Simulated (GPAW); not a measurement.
**Si K ELNES/XANES of CaSi2 (R-3m) from DFT**

Aim: the near-edge shape at the Si K edge of CaSi2 (R-3m), and what the core hole does to it.

Calculated with GPAW 26.7.0; X-ray absorption from dipole matrix elements to empty bands, plane-wave PAW LDA.

Report form: the programs' logs are mostly left out.

### 1. Starting point

It takes space group R-3m (No. 166, trigonal). Conventional cell: a = 3.838 Å, b = 3.838 Å, c = 15.836 Å, α = 90.00°, β = 90.00°, γ = 120.00°. Ca has 8 Si at 3.10 to 3.12 Å nearest. Nearest to Si lie 3 Si at 2.41 Å and 4 Ca at 3.10 to 3.12 Å. Farther neighbours are not listed.

### 2. Ground state of the crystal

The ground state comes first: it tells whether the system has a gap, which decides how the excited electron is treated.

scf.py

```python
import numpy as np
from ase import Atoms
from ase.parallel import parprint, paropen
from gpaw import GPAW, PW, FermiDirac, Mixer, MixerDif, setup_paths
from gpaw.test import gen
setup_paths.insert(0, '.')
gen('Si', name='nch1s', xcname='LDA', corehole=(1, 0, 0), write_xml=True)
from gpaw.mpi import world
world.barrier()

atoms = Atoms('CaSi2',
    cell=[[1.91913073, 1.10801065, 5.27851329],
     [-1.91913073, 1.10801065, 5.27851329],
     [0, -2.21602129, 5.27851329]],
    scaled_positions=[[0, 0, 0],
     [0.19683955, 0.19683955, 0.19683955],
     [0.80316045, 0.80316045, 0.80316045]],
    pbc=True)
atoms.calc = calc = GPAW(legacy_gpaw=True, mode=PW(430), xc='LDA', setups={1: 'nch1s'},
    kpts={'size': (8, 8, 8), 'gamma': True}, occupations=FermiDirac(0.05),
    charge=0, mixer=Mixer(0.1, 5, 50), maxiter=150,
    convergence={'density': 0.0001}, txt='scf.txt')
energy = atoms.get_potential_energy() + calc.get_reference_energy()
ef = calc.get_fermi_level()
out = dict(energy=energy, fermi=ef, forces=atoms.get_forces().tolist())
parprint(f'all-electron energy {energy:.4f} eV, Fermi level {ef:.4f} eV')
ev = np.array([[calc.get_eigenvalues(k, s) for k in range(len(calc.get_ibz_k_points()))] for s in range(calc.get_number_of_spins())])
out['homo'], out['lumo'], out['counts'] = ev[ev < ef].max(), ev[ev > ef].min(), sorted(set((ev < ef).sum((0, 2)).tolist()))
out['filled'] = (ev[:, 0] < ef).sum(1).tolist()
import json
with paropen('out.json', 'w') as f:
    json.dump(out, f)
```

Started as:

```
$ OMP_NUM_THREADS=1 mpirun -n 4 gpaw python scf.py
```

Wall time 20 s (4 MPI ranks of Arm Neoverse V2, shared host); peak memory 0.2 GiB.

The mesh shows no gap, so the system is treated as a metal and the core electron is put at the Fermi level (neutral cell).

### 3. Spectrum without a core hole, Si atom 2

Without a hole the spectrum is the empty density of states of the right symmetry on the absorber, weighted by matrix elements. It needs only the small cell and serves as the baseline. The data set with a hole of occupation 0 only carries the core orbital.

The absorber has 3 Si at 2.41 Å (pyramidal, site symmetry 3m).

xas.py

```python
import numpy as np
from ase import Atoms
from ase.parallel import parprint, paropen
from gpaw import GPAW, PW, FermiDirac, Mixer, MixerDif, setup_paths
from gpaw.test import gen
setup_paths.insert(0, '.')
gen('Si', name='nch1s', xcname='LDA', corehole=(1, 0, 0), write_xml=True)
from gpaw.mpi import world
world.barrier()

atoms = Atoms('CaSi2',
    cell=[[1.91913073, 1.10801065, 5.27851329],
     [-1.91913073, 1.10801065, 5.27851329],
     [0, -2.21602129, 5.27851329]],
    scaled_positions=[[0, 0, 0],
     [0.19683955, 0.19683955, 0.19683955],
     [0.80316045, 0.80316045, 0.80316045]],
    pbc=True)
atoms.calc = calc = GPAW(legacy_gpaw=True, mode=PW(430), xc='LDA', setups={1: 'nch1s'},
    kpts={'size': (10, 10, 10), 'gamma': True}, occupations=FermiDirac(0.1),
    charge=0, mixer=Mixer(0.1, 5, 50), maxiter=150,
    convergence={'density': 0.0001}, txt='scf.txt')
energy = atoms.get_potential_energy() + calc.get_reference_energy()
ef = calc.get_fermi_level()
out = dict(energy=energy, fermi=ef, forces=atoms.get_forces().tolist())
parprint(f'all-electron energy {energy:.4f} eV, Fermi level {ef:.4f} eV')
ev = np.array([[calc.get_eigenvalues(k, s) for k in range(len(calc.get_ibz_k_points()))] for s in range(calc.get_number_of_spins())])
out['homo'], out['lumo'], out['counts'] = ev[ev < ef].max(), ev[ev > ef].min(), sorted(set((ev < ef).sum((0, 2)).tolist()))
out['filled'] = (ev[:, 0] < ef).sum(1).tolist()

from ase.units import Ha
from gpaw.xas import dipole_matrix_elements
nb = int(calc.get_number_of_electrons() / 2) + 43
top, nb = nb, nb + 8 + nb // 12
nscf = calc.fixed_density(kpts={'size': (8, 8, 8), 'gamma': True}, nbands=nb,
    convergence={'bands': top, 'eigenstates': 1e-5}, maxiter=60, txt='nscf.txt')
cell = atoms.cell.array
ops = [cell.T @ U.T @ np.linalg.inv(cell.T) for U in nscf.wfs.kd.symmetry.op_scc]
E = np.arange(-25, 34, 0.1)
fwhm = np.interp(E, [4, 25], [0.9, 3.5])
Y, X, zero, highest = 0, 0, 1e9, 1e9
for spin in range(nscf.get_number_of_spins()):
    wfs = nscf.wfs
    A = dipole_matrix_elements(wfs.setups[1])
    eps = np.zeros((wfs.kd.nibzkpts, nb))
    d = np.zeros((3, A.shape[1], wfs.kd.nibzkpts, nb), complex)
    for kpt in wfs.kpt_u:
        if kpt.s == spin and 1 in kpt.P_ani:
            eps[kpt.k] = kpt.eps_n * Ha
            d[:, :, kpt.k] = (kpt.weight * wfs.nspins / 2) ** 0.5 * np.inner(A, kpt.P_ani[1])
    world.sum(eps)
    world.sum(d)
    T = np.einsum('amkn,bmkn->abkn', d, d.conj()).real
    T = sum(np.einsum('ai,ijkn,bj->abkn', R, T, R) for R in ops) / len(ops)
    empty = eps > ef
    zero, highest = min(zero, eps[empty].min()), min(highest, eps[:, top - 1].min())
    lines = [(eps, T, empty)] if spin == 0 else lines + [(eps, T, empty)]
for eps, T, empty in lines:
    f = np.einsum('aakn->akn', T).reshape(3, -1)
    x = eps.ravel() - zero
    w = np.interp(x, E, fwhm) / 2.35482
    g = np.exp(-0.5 * ((E[:, None] - x) / w) ** 2) / (w * (2 * np.pi) ** 0.5)
    Y = Y + (f * empty.ravel()) @ g.T
    X = X + (f * ~empty.ravel()) @ g.T
out.update(E=E.round(2).tolist(), xas=Y.tolist(), xes=X.tolist(), zero=zero, valid=highest - zero, nk=len(eps), nb=nb)
for i in range(0, len(E), 10):
    parprint(f'{E[i]:7.2f}', *(f'{v:10.3e}' for v in Y[:, i]))
import json
with paropen('out.json', 'w') as f:
    json.dump(out, f)
```

Started as:

```
$ OMP_NUM_THREADS=1 mpirun -n 4 gpaw python xas.py
```

Elapsed: 88 s, on 4 MPI ranks; peak memory 0.39 GiB.

The Si K spectrum, Si atom 2, no core hole (energy from the lowest empty level; intensity scaled to a mean of 1 over the first 20 eV; polarised curves are means over the symmetry-equivalent atoms):

```
E (eV)  isotropic  ε ⊥ c  ε ∥ c
  -2.0       0.00   0.00   0.00
  -1.5       0.00   0.00   0.00
  -1.0       0.00   0.00   0.00
  -0.5       0.04   0.02   0.07
   0.0       0.18   0.12   0.29
   0.5       0.36   0.32   0.44
   1.0       0.45   0.46   0.45
   1.5       0.60   0.66   0.46
   2.0       0.87   1.04   0.53
   2.5       0.88   1.10   0.45
   3.0       0.80   1.03   0.34
   3.5       0.83   1.07   0.35
   4.0       0.96   1.17   0.54
   4.5       1.14   1.26   0.89
   5.0       1.26   1.27   1.23
   5.5       1.32   1.26   1.44
   6.0       1.37   1.21   1.70
   6.5       1.36   1.08   1.92
   7.0       1.34   1.05   1.93
   7.5       1.39   1.18   1.80
   8.0       1.37   1.26   1.59
   8.5       1.25   1.17   1.40
   9.0       1.12   1.03   1.31
   9.5       1.06   0.96   1.25
  10.0       1.04   0.99   1.14
  10.5       1.05   1.07   0.99
  11.0       1.05   1.15   0.86
  11.5       1.04   1.18   0.76
  12.0       0.98   1.12   0.70
  12.5       0.91   1.02   0.67
  13.0       0.86   0.95   0.68
  13.5       0.88   0.95   0.73
  14.0       0.95   1.02   0.81
  14.5       1.02   1.09   0.89
  15.0       1.04   1.10   0.92
  15.5       1.00   1.05   0.91
  16.0       0.95   0.99   0.87
  16.5       0.93   0.97   0.85
  17.0       0.96   1.02   0.83
  17.5       1.01   1.10   0.83
  18.0       1.04   1.15   0.81
  18.5       1.02   1.14   0.80
  19.0       0.98   1.07   0.80
  19.5       0.92   0.98   0.82
  20.0       0.88   0.90   0.86
  20.5       0.86   0.84   0.91
  21.0       0.87   0.82   0.96
  21.5       0.88   0.81   1.01
  22.0       0.89   0.81   1.05
  22.5       0.89   0.81   1.07
  23.0       0.89   0.80   1.07
  23.5       0.88   0.79   1.06
  24.0       0.88   0.79   1.04
  24.5       0.87   0.81   1.01
  25.0       0.89   0.83   0.99
  25.5       0.91   0.87   0.98
  26.0       0.94   0.92   0.97
  26.5       0.96   0.96   0.97
  27.0       0.98   0.98   0.96
  27.5       0.97   0.98   0.94
  28.0       0.94   0.96   0.90
  28.5       0.89   0.91   0.85
  29.0       0.84   0.86   0.80
```

Main maxima below 24 eV (height): 2.3 eV (0.91), 6.2 eV (1.38), 7.7 eV (1.40), 14.9 eV (1.04) and 18.1 eV (1.04). A K edge sees empty p states on the absorber.

The same matrix elements for filled bands give the Si K emission of Si atom 2 (ground-state approximation; energy from the lowest empty level, largest value 1):

```
E (eV)  emission
-24.00      0.00
-23.25      0.00
-22.50      0.00
-21.75      0.00
-21.00      0.00
-20.25      0.00
-19.50      0.00
-18.75      0.00
-18.00      0.00
-17.25      0.00
-16.50      0.00
-15.75      0.00
-15.00      0.00
-14.25      0.00
-13.50      0.00
-12.75      0.00
-12.00      0.00
-11.25      0.00
-10.50      0.02
 -9.75      0.04
 -9.00      0.07
 -8.25      0.04
 -7.50      0.07
 -6.75      0.14
 -6.00      0.10
 -5.25      0.12
 -4.50      0.22
 -3.75      0.55
 -3.00      0.88
 -2.25      0.95
 -1.50      0.95
 -0.75      0.47
  0.00      0.07
  0.75      0.00
  1.50      0.00
  2.25      0.00
  3.00      0.00
```

Emission maxima: -1.8 eV (1.00).

### 4. Reference energy of the supercell

The photon energy needs a difference of total energies, so the cell and mesh of the coming hole run are first run without a hole.

Changes to scf.py since step 2:

```diff
@@ -10,12 +10,21 @@
 
-atoms = Atoms('CaSi2',
-    cell=[[1.91913073, 1.10801065, 5.27851329],
-     [-1.91913073, 1.10801065, 5.27851329],
-     [0, -2.21602129, 5.27851329]],
+atoms = Atoms('Ca4Si8',
+    cell=[[0, -4.43204258, -5.27851329],
+     [3.83826147, 2.21602129, -5.27851329],
+     [3.83826147, -2.21602129, 5.27851329]],
     scaled_positions=[[0, 0, 0],
-     [0.19683955, 0.19683955, 0.19683955],
-     [0.80316045, 0.80316045, 0.80316045]],
+     [0.5, 0.5, 0],
+     [0.5, 0, 0.5],
+     [0, 0.5, 0.5],
+     [0.80316045, 0.80316045, 0.19683955],
+     [0.30316045, 0.30316045, 0.19683955],
+     [0.30316045, 0.80316045, 0.69683955],
+     [0.80316045, 0.30316045, 0.69683955],
+     [0.19683955, 0.19683955, 0.80316045],
+     [0.69683955, 0.69683955, 0.80316045],
+     [0.69683955, 0.19683955, 0.30316045],
+     [0.19683955, 0.69683955, 0.30316045]],
     pbc=True)
-atoms.calc = calc = GPAW(legacy_gpaw=True, mode=PW(430), xc='LDA', setups={1: 'nch1s'},
-    kpts={'size': (8, 8, 8), 'gamma': True}, occupations=FermiDirac(0.05),
+atoms.calc = calc = GPAW(legacy_gpaw=True, mode=PW(430), xc='LDA', setups={4: 'nch1s'},
+    kpts={'size': (3, 3, 3), 'gamma': True}, occupations=FermiDirac(0.1),
     charge=0, mixer=Mixer(0.1, 5, 50), maxiter=150,
```

Started as:

```
$ OMP_NUM_THREADS=1 mpirun -n 4 gpaw python scf.py
```

Wall time 18 s (4 MPI ranks); peak memory 0.23 GiB.

Reference energy: -136797.222 eV with the cores included.

### 5. Spectrum with XCH, Si atom 2

The holes are 6.9 Å apart. In GPAW the data set carries the hole's charge, so charge=0 means a charged cell and charge=-1 a neutral one. The excited electron is kept in the cell, where it fills the lowest empty states and screens the hole. After the field has converged, empty bands are computed with the density fixed and the dipole matrix elements are summed.

Changes to xas.py since step 3:

```diff
@@ -6,3 +6,3 @@
 setup_paths.insert(0, '.')
-gen('Si', name='nch1s', xcname='LDA', corehole=(1, 0, 0), write_xml=True)
+gen('Si', name='fch1s', xcname='LDA', corehole=(1, 0, 1), write_xml=True)
 from gpaw.mpi import world
@@ -10,13 +10,22 @@
 
-atoms = Atoms('CaSi2',
-    cell=[[1.91913073, 1.10801065, 5.27851329],
-     [-1.91913073, 1.10801065, 5.27851329],
-     [0, -2.21602129, 5.27851329]],
+atoms = Atoms('Ca4Si8',
+    cell=[[0, -4.43204258, -5.27851329],
+     [3.83826147, 2.21602129, -5.27851329],
+     [3.83826147, -2.21602129, 5.27851329]],
     scaled_positions=[[0, 0, 0],
-     [0.19683955, 0.19683955, 0.19683955],
-     [0.80316045, 0.80316045, 0.80316045]],
+     [0.5, 0.5, 0],
+     [0.5, 0, 0.5],
+     [0, 0.5, 0.5],
+     [0.80316045, 0.80316045, 0.19683955],
+     [0.30316045, 0.30316045, 0.19683955],
+     [0.30316045, 0.80316045, 0.69683955],
+     [0.80316045, 0.30316045, 0.69683955],
+     [0.19683955, 0.19683955, 0.80316045],
+     [0.69683955, 0.69683955, 0.80316045],
+     [0.69683955, 0.19683955, 0.30316045],
+     [0.19683955, 0.69683955, 0.30316045]],
     pbc=True)
-atoms.calc = calc = GPAW(legacy_gpaw=True, mode=PW(430), xc='LDA', setups={1: 'nch1s'},
-    kpts={'size': (10, 10, 10), 'gamma': True}, occupations=FermiDirac(0.1),
-    charge=0, mixer=Mixer(0.1, 5, 50), maxiter=150,
+atoms.calc = calc = GPAW(legacy_gpaw=True, mode=PW(430), xc='LDA', setups={4: 'fch1s'},
+    kpts={'size': (3, 3, 3), 'gamma': True}, occupations=FermiDirac(0.1),
+    charge=-1, mixer=Mixer(0.1, 5, 50), maxiter=150,
     convergence={'density': 0.0001}, txt='scf.txt')
@@ -32,5 +41,5 @@
 from gpaw.xas import dipole_matrix_elements
-nb = int(calc.get_number_of_electrons() / 2) + 43
+nb = int(calc.get_number_of_electrons() / 2) + 163
 top, nb = nb, nb + 8 + nb // 12
-nscf = calc.fixed_density(kpts={'size': (8, 8, 8), 'gamma': True}, nbands=nb,
+nscf = calc.fixed_density(kpts={'size': (4, 4, 4), 'gamma': True}, nbands=nb,
     convergence={'bands': top, 'eigenstates': 1e-5}, maxiter=60, txt='nscf.txt')
@@ -38,3 +47,3 @@
 ops = [cell.T @ U.T @ np.linalg.inv(cell.T) for U in nscf.wfs.kd.symmetry.op_scc]
-E = np.arange(-25, 34, 0.1)
+E = np.arange(-6, 34, 0.1)
 fwhm = np.interp(E, [4, 25], [0.9, 3.5])
@@ -43,3 +52,3 @@
     wfs = nscf.wfs
-    A = dipole_matrix_elements(wfs.setups[1])
+    A = dipole_matrix_elements(wfs.setups[4])
     eps = np.zeros((wfs.kd.nibzkpts, nb))
@@ -47,5 +56,5 @@
     for kpt in wfs.kpt_u:
-        if kpt.s == spin and 1 in kpt.P_ani:
+        if kpt.s == spin and 4 in kpt.P_ani:
             eps[kpt.k] = kpt.eps_n * Ha
-            d[:, :, kpt.k] = (kpt.weight * wfs.nspins / 2) ** 0.5 * np.inner(A, kpt.P_ani[1])
+            d[:, :, kpt.k] = (kpt.weight * wfs.nspins / 2) ** 0.5 * np.inner(A, kpt.P_ani[4])
     world.sum(eps)
```

Started as:

```
$ OMP_NUM_THREADS=1 mpirun -n 4 gpaw python xas.py
```

The job ended after 3.3 min (4 MPI ranks; peak memory 0.47 GiB; 13 min of CPU time).

The Si K spectrum, Si atom 2, excited-electron core hole (neutral cell) (energy from the lowest empty level; intensity scaled to a mean of 1 over the first 20 eV; polarised curves are means over the symmetry-equivalent atoms):

```csv
E (eV),isotropic,ε ⊥ c,ε ∥ c
-2.0,0.00,0.00,0.00
-1.5,0.00,0.00,0.00
-1.0,0.00,0.00,0.00
-0.5,0.09,0.10,0.08
0.0,0.46,0.52,0.35
0.5,0.75,0.89,0.49
1.0,0.86,1.04,0.51
1.5,1.11,1.38,0.57
2.0,1.18,1.49,0.56
2.5,1.10,1.39,0.52
3.0,1.09,1.38,0.52
3.5,1.26,1.45,0.87
4.0,1.59,1.56,1.66
4.5,1.63,1.39,2.12
5.0,1.51,1.21,2.11
5.5,1.44,1.10,2.12
6.0,1.39,1.08,2.00
6.5,1.30,1.13,1.64
7.0,1.22,1.17,1.31
7.5,1.07,1.08,1.04
8.0,0.94,0.96,0.91
8.5,0.92,0.91,0.93
9.0,0.95,0.95,0.95
9.5,0.97,1.03,0.86
10.0,0.97,1.09,0.74
10.5,0.93,1.07,0.64
11.0,0.86,1.00,0.58
11.5,0.79,0.91,0.55
12.0,0.75,0.85,0.55
12.5,0.76,0.84,0.60
13.0,0.80,0.87,0.67
13.5,0.87,0.93,0.74
14.0,0.90,0.96,0.79
14.5,0.89,0.93,0.82
15.0,0.86,0.87,0.82
15.5,0.83,0.84,0.81
16.0,0.85,0.88,0.79
16.5,0.89,0.95,0.76
17.0,0.92,1.01,0.75
17.5,0.91,1.00,0.74
18.0,0.87,0.93,0.75
18.5,0.82,0.84,0.78
19.0,0.77,0.75,0.82
19.5,0.75,0.69,0.87
20.0,0.75,0.67,0.91
20.5,0.76,0.67,0.95
21.0,0.78,0.68,0.98
21.5,0.79,0.69,0.99
22.0,0.79,0.69,0.98
22.5,0.78,0.70,0.95
23.0,0.77,0.70,0.92
23.5,0.77,0.71,0.88
24.0,0.77,0.73,0.84
24.5,0.78,0.75,0.82
25.0,0.79,0.79,0.80
25.5,0.81,0.81,0.79
26.0,0.81,0.83,0.78
26.5,0.81,0.82,0.77
27.0,0.78,0.80,0.75
27.5,0.75,0.76,0.72
28.0,0.71,0.72,0.69
28.5,0.67,0.68,0.66
```

Main maxima below 24 eV (height): 1.9 eV (1.18), 4.3 eV (1.65), 9.7 eV (0.98), 14.1 eV (0.91) and 17.2 eV (0.92). 

The total-energy difference is 1843.12 eV. One term is added: -14.86 eV, since the hole is spin-paired here and a spin-polarised one costs that much less in the free atom (computed apart). The photon energy is then 1828.26 eV. The tabulated edge of the element is 1839 eV. The functional leaves an error in such absolute values: in the free atom LDA prices this hole 7.8 eV below PBE (computed apart), and PBE is itself good to a few eV.

### 6. Spectrum with FCH, Si atom 2

The holes are 6.9 Å apart. In GPAW the data set carries the hole's charge, so charge=0 means a charged cell and charge=-1 a neutral one. The excited electron is left out and a uniform background balances the charge. After the field has converged, empty bands are computed with the density fixed and the dipole matrix elements are summed.

Changed against the first core-hole run: core hole to FCH.

Changes to xas.py since step 5:

```diff
@@ -29,3 +29,3 @@
     kpts={'size': (3, 3, 3), 'gamma': True}, occupations=FermiDirac(0.1),
-    charge=-1, mixer=Mixer(0.1, 5, 50), maxiter=150,
+    charge=0, mixer=Mixer(0.1, 5, 50), maxiter=150,
     convergence={'density': 0.0001}, txt='scf.txt')
```

The job ended after 3.1 min (4 MPI ranks; peak memory 0.47 GiB; 12 min of CPU time).

```csv
E (eV),first run,this run
-2.0,0.00,0.00
-1.0,0.00,0.00
0.0,0.46,0.40
1.0,0.86,0.80
2.0,1.18,1.19
3.0,1.09,1.08
4.0,1.59,1.50
5.0,1.51,1.58
6.0,1.39,1.39
7.0,1.22,1.24
8.0,0.94,0.98
9.0,0.95,0.93
10.0,0.97,0.98
11.0,0.86,0.89
12.0,0.75,0.77
13.0,0.80,0.78
14.0,0.90,0.89
15.0,0.86,0.87
16.0,0.85,0.84
17.0,0.92,0.91
18.0,0.87,0.89
19.0,0.77,0.79
20.0,0.75,0.75
21.0,0.78,0.77
22.0,0.79,0.79
23.0,0.77,0.78
24.0,0.77,0.76
25.0,0.79,0.78
26.0,0.81,0.81
27.0,0.78,0.79
28.0,0.71,0.72
```

Against the first run the r.m.s. difference is 3 %. The highest intensity below 16 eV goes from 4.3 eV (1.65) to 4.5 eV (1.67).

The photon energy of the zero moves by -0.10 eV.

### 7. Spectrum with HCH, Si atom 2

The holes are 6.9 Å apart. The data set carries half a charge, which charge=0 leaves uncompensated but for the background. Half a hole is Slater's transition state, a compromise that weakens the attraction. After the field has converged, empty bands are computed with the density fixed and the dipole matrix elements are summed.

Changed against the first core-hole run: core hole from full to half.

Changes to xas.py since step 6:

```diff
@@ -6,3 +6,3 @@
 setup_paths.insert(0, '.')
-gen('Si', name='fch1s', xcname='LDA', corehole=(1, 0, 1), write_xml=True)
+gen('Si', name='hch1s', xcname='LDA', corehole=(1, 0, 0.5), write_xml=True)
 from gpaw.mpi import world
@@ -27,3 +27,3 @@
     pbc=True)
-atoms.calc = calc = GPAW(legacy_gpaw=True, mode=PW(430), xc='LDA', setups={4: 'fch1s'},
+atoms.calc = calc = GPAW(legacy_gpaw=True, mode=PW(430), xc='LDA', setups={4: 'hch1s'},
     kpts={'size': (3, 3, 3), 'gamma': True}, occupations=FermiDirac(0.1),
```

The job ended after 3.1 min (4 MPI ranks; peak memory 0.47 GiB; 13 min of CPU time).

```
E (eV)  first run  this run
  -2.0       0.00      0.00
  -1.0       0.00      0.00
   0.0       0.46      0.24
   1.0       0.86      0.63
   2.0       1.18      1.05
   3.0       1.09      0.92
   4.0       1.59      1.23
   5.0       1.51      1.48
   6.0       1.39      1.44
   7.0       1.22      1.35
   8.0       0.94      1.17
   9.0       0.95      0.98
  10.0       0.97      1.00
  11.0       0.86      0.98
  12.0       0.75      0.86
  13.0       0.80      0.80
  14.0       0.90      0.93
  15.0       0.86      0.94
  16.0       0.85      0.87
  17.0       0.92      0.93
  18.0       0.87      0.96
  19.0       0.77      0.87
  20.0       0.75      0.80
  21.0       0.78      0.81
  22.0       0.79      0.83
  23.0       0.77      0.82
  24.0       0.77      0.81
  25.0       0.79      0.83
  26.0       0.81      0.87
  27.0       0.78      0.87
  28.0       0.71      0.80
```

The scaled spectrum changes by 13 % r.m.s. A shift of +0.6 eV leaves 8 %. The highest intensity below 16 eV goes from 4.3 eV (1.65) to 5.0 eV (1.48).

(Part 1 of 2 ends here.)

[Logs are printed without paths, hosts, clocks, repeated set-up lines and the standing remarks that a program may print on its own settings, such as how far it seeks lower states.]

[Hosts, paths, dates, database ids (printed as entryN), source tags and the programs' standing remarks are cut or masked in the printed files.]

[Lists of maxima count a maximum above −3 eV only where it reaches 4 % of the highest in the window and stands out from its surroundings by 2 % of it (1.5 % where it reaches 55 %); shoulders and weaker maxima are passed over, and of the rest the first, up to two pre-edge ones and the few strongest are named.]
